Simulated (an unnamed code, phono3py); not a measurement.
# Te2Mo (P6_3/mmc): thermal conductivity with phono3py, part 6 of 6

Aim: with force constants in hand, see how mesh, solver, isotopes and boundaries change the conductivity of Te2Mo.

The unnamed code and phono3py 4.10.0; DFT PBE, scalar-relativistic, plane waves, PAW (the session's first sound run).

So far, κ at 300 K (W/m/K): step 3 (relaxation-time solution) 21.6; step 19 (Gaussian smearing, third order supercell 4×4×1, supercell 4×4×1 (run 2)) 21.3; step 21 (without the dipole term, third order supercell 4×4×1, supercell 4×4×1) 20.6; step 22 (a changed mass, third order supercell 4×4×1, supercell 4×4×1) 17.9; step 23 (mass disorder, third order supercell 4×4×1, supercell 4×4×1) 10.7.

### 24. A faulty attempt, third order supercell 4×4×1, supercell 4×4×1

Level of this step: DFT PBE, scalar-relativistic, plane waves, PAW; phono3py on the unnamed code's force constants (phono3py).

This input was changed on purpose, to see how the program answers.

The input, phono3py.yaml:

```yaml
phono3py:
  version: "4.10.0"
  frequency_unit_conversion_factor: 15.633302
  symmetry_tolerance: 1.00000e-05

physical_unit:
  atomic_mass: "AMU"
  length: "angstrom"

space_group:
  type: "P6_3/mmc"
  number: 194
  Hall_symbol: "-P 6c 2c"

primitive_matrix:
- [  1.000000000000000,  0.000000000000000,  0.000000000000000 ]
- [  0.000000000000000,  1.000000000000000,  0.000000000000000 ]
- [  0.000000000000000,  0.000000000000000,  1.000000000000000 ]

supercell_matrix:
- [   4,   0,   0 ]
- [   0,   4,   0 ]
- [   0,   0,   1 ]

# [primitive_cell block left out]
unit_cell:
  lattice:
  - [     3.556648989901349,     0.000000000028868,     0.000000000000000 ] # a
  - [    -1.778324494975674,     3.080148377584398,     0.000000000000000 ] # b
  - [     0.000000000000000,     0.000000000000000,    15.341974661600000 ] # c
  points:
  - symbol: Te # 1
    coordinates: [  0.333333333333333,  0.666666666666667,  0.632146361100000 ]
    mass: 127.600000
    reduced_to: 1
  - symbol: Te # 2
    coordinates: [  0.666666666666667,  0.333333333333333,  0.132146361100000 ]
    mass: 127.600000
    reduced_to: 2
  - symbol: Te # 3
    coordinates: [  0.333333333333333,  0.666666666666667,  0.867853638900000 ]
    mass: 127.600000
    reduced_to: 3
  - symbol: Te # 4
    coordinates: [  0.666666666666667,  0.333333333333333,  0.367853638900000 ]
    mass: 127.600000
    reduced_to: 4
  - symbol: Mo # 5
    coordinates: [  0.333333333333333,  0.666666666666667,  0.250000000000000 ]
    mass: 95.950000
    reduced_to: 5
  - symbol: Mo # 6
    coordinates: [  0.666666666666667,  0.333333333333333,  0.750000000000000 ]
    mass: 95.950000
    reduced_to: 6

# [supercell block left out]
phonon_supercell_matrix:
- [   4,   0,   0 ]
- [   0,   4,   0 ]
- [   0,   0,   1 ]

# [phonon_primitive_cell block left out]
# [phonon_supercell block left out]
nac:
  born_effective_charge:
  - # 1 (Te)
    - [  1.593766781241080,  0.000000000000000,  0.000000000000000 ]
    - [  0.000000000000000,  1.593766781241080,  0.000000000000000 ]
    - [  0.000000000000000,  0.000000000000000,  0.495412157927283 ]
  - # 2 (Te)
    - [  1.593766781241080,  0.000000000000000,  0.000000000000000 ]
    - [  0.000000000000000,  1.593766781241080,  0.000000000000000 ]
    - [  0.000000000000000,  0.000000000000000,  0.495412157927283 ]
  - # 3 (Te)
    - [  1.593766781241080,  0.000000000000000,  0.000000000000000 ]
    - [  0.000000000000000,  1.593766781241080,  0.000000000000000 ]
    - [  0.000000000000000,  0.000000000000000,  0.495412157927283 ]
  - # 4 (Te)
    - [  1.593766781241080,  0.000000000000000,  0.000000000000000 ]
    - [  0.000000000000000,  1.593766781241080,  0.000000000000000 ]
    - [  0.000000000000000,  0.000000000000000,  0.495412157927283 ]
  - # 5 (Mo)
    - [ -3.187533562482160,  0.000000000000000,  0.000000000000000 ]
    - [  0.000000000000000, -3.187533562482161,  0.000000000000000 ]
    - [  0.000000000000000,  0.000000000000000, -0.990824315854567 ]
  - # 6 (Mo)
    - [ -3.187533562482161,  0.000000000000000,  0.000000000000000 ]
    - [  0.000000000000000, -3.187533562482160,  0.000000000000000 ]
    - [  0.000000000000000,  0.000000000000000, -0.990824315854567 ]
  dielectric_constant:
    - [ 18.296303309025134, -0.000000000000002,  0.000000000000000 ]
    - [ -0.000000000000002, 18.296303309025134,  0.000000000000000 ]
    - [  0.000000000000000,  0.000000000000000,  6.338478002222574 ]
  unit_conversion_factor: 14.399645
```

On the command line:

```console
> phono3py phono3py.yaml --mesh 11 11 3 --br --ts 1
```

Output:

```text
[banner, memory and clock lines left out]
Rust backend (phonors) using rayon (8 threads).
Running in phono3py.load mode.
Spglib version 2.8.0
----------------------------- General settings -----------------------------
Run mode: conductivity-RTA
HDF5 data compression filter: gzip
Crystal structure was read from "phono3py.yaml".
Supercell (dim): [4 4 1]
Phonon supercell (dim-fc2): [4 4 1]
Primitive matrix:
  [1. 0. 0.]
  [0. 1. 0.]
  [0. 0. 1.]
Spacegroup: P6_3/mmc (194)
Use -v option to watch primitive cell, unit cell, and supercell structures.
NAC parameters were read from "phono3py.yaml".
fc3 was read from "fc3.hdf5".
fc2 was read from "fc2.hdf5".
----------------------------- Force constants ------------------------------
Max drift of fc3: -0.00000400 (yyy) -0.00000400 (yyy) -0.00000400 (yyy)
Max drift of fc2: -0.00000500 (xx) -0.00000500 (xx)
--------------------------- Calculation settings ---------------------------
Non-analytical term correction (NAC): True
NAC unit conversion factor:  14.39964
BZ integration: Tetrahedron-method
Temperature:  1.0
Cutoff frequency: 0.01
Mesh sampling: [ 11 11 3 ]
Generating grid system ... [ 11 11 3 ]
fc3-r2q-transformation over three atoms: True
--------------------------- Phonon calculations ----------------------------
  PRB 50, 13035(R) (1994), PRB 55, 10355 (1997)
  G-cutoff distance: 0.75, Number of G-points: 305, Lambda: 0.30
Running harmonic phonon calculations...
-------------------- Lattice thermal conductivity (RTA) --------------------
Running heat capacity calculations...
Running velocity calculations...
======================= Grid point 0 (1/32) =======================
q-point: ( 0.00  0.00  0.00)
Boundary mean free path (millimeter): 1000.000
Number of triplets: 32
Frequency     group velocity (x, y, z)     |gv|
  -0.002   (   0.000    0.000    0.000)    0.000
  -0.002   (   0.000    0.000    0.000)    0.000
  -0.001   (   0.000    0.000    0.000)    0.000
   0.318   (   0.000    0.000    0.000)    0.000
   0.318   (   0.000    0.000    0.000)    0.000
   0.328   (   0.000    0.000    0.000)    0.000
   3.416   (   0.000    0.000    0.000)    0.000
   3.416   (   0.000    0.000    0.000)    0.000
   3.425   (   0.000    0.000    0.000)    0.000
   3.425   (   0.000    0.000    0.000)    0.000
   5.028   (   0.000    0.000    0.000)    0.000
   5.030   (   0.000    0.000    0.000)    0.000
   6.869   (   0.000    0.000    0.000)    0.000
   6.869   (   0.000    0.000    0.000)    0.000
   6.872   (   0.000    0.000    0.000)    0.000
   6.872   (   0.000    0.000    0.000)    0.000
[...]
======================= Grid point 1 (2/32) =======================
q-point: ( 0.09  0.00  0.00)
Boundary mean free path (millimeter): 1000.000
Number of triplets: 72
Frequency     group velocity (x, y, z)     |gv|
[...]
[29 grid points left out]
======================= Grid point 171 (32/32) =======================
q-point: ( 0.36  0.27  0.33)
Boundary mean free path (millimeter): 1000.000
Number of triplets: 102
Frequency     group velocity (x, y, z)     |gv|
[...]
4.411   (   1.989   -3.445    0.065)    3.979
   4.411   (   2.014   -3.488   -0.010)    4.027
   6.469   (   0.859   -1.487    0.028)    1.717
   6.469   (   0.875   -1.516   -0.031)    1.751
   7.291   (   0.842   -1.461   -0.002)    1.686
   7.291   (   0.842   -1.457    0.004)    1.683
   7.361   (  -1.033    1.789    0.175)    2.073
   7.365   (  -1.039    1.799   -0.174)    2.085
=================== End of collection of collisions ===================
----------- Thermal conductivity (W/m-k) with tetrahedron method -----------
#  T(K)        xx         yy         zz         yz         xz         xy
    1.0       1.295      1.295   2388.575     -0.000     -0.000     -0.000

Thermal conductivity related properties were written into
"kappa-m11113.hdf5".
Summary of calculation was written in "phono3py.yaml".
```

The job ended after 4 s (8 threads of Intel Xeon at 2.70GHz, shared host; peak memory 0.1 GiB; 21 s of CPU time).

The run finished. A setting was moved off its sound value on purpose, so it serves as a test and not as the result.

The fault put into the input: 1 K on a mesh that holds no mode populated at that temperature.

### 25. Outcome

```yaml
kappa_at_300_k_rta_natural_isotopes_mesh_17x17x3: 21.6 W/m/K
kappa_at_300_k_rta_pure_mesh_17x17x3: 22.7 W/m/K
kappa_at_300_k_lbte_mesh_17x17x3: 23.9 W/m/K
kappa_at_300_k_with_coherences_mesh_17x17x3: 21.6 W/m/K
kappa_at_300_k_no_dipole_term_mesh_17x17x3: 20.6 W/m/K
```

**Reading.** On these constants κ of Te2Mo at 300 K is 21.6 W/(m K) in the base run, by relaxation time; smearing and coherences move that between 21.3 and 22.1. The full solution gives 23.9 W/(m K) (phono3py, mesh 17×17×3). On the same constants and mesh the unnamed code's figure, which includes its coherence part, and phono3py's, which doesn't, differ by up to 0.22 %; with phono3py's own coherence part added, which is defined differently, the largest difference is 0.14 %. The last step of the mesh series (23x23x5 to 29x29x7) moves κ at 300 K by +2.2 %, while the coarsest mesh gives 44 % of the densest value. Normal processes make 54 % of the three-phonon scattering at 300 K, weighting modes by their heat capacity. A boundary length of 0.1 µm leaves 39 % of κ at 300 K. A boundary length of 0.3 µm leaves 60 % of κ at 300 K. Scaling the mass of Mo by 2 at fixed force constants, a model exercise, multiplies the isotope-free κ by 0.791. A mass variance of 0.1 on the Mo sites leaves 49 % of the base value.

[Logs are printed without paths, hosts, clocks, repeated set-up lines and the standing remarks that a program may print on its own settings, such as how far it seeks lower states.]

[Hosts, paths, dates, database ids (printed as entryN), source tags and the programs' standing remarks are cut or masked in the printed files.]

[A step with changed settings may run another functional than the one named; its input shows which.]

[Pressures of single members of a volume series are the stress at the run's cutoff; with an incomplete basis they can lie off −dE/dV of the same runs, and they are not shown converged.]
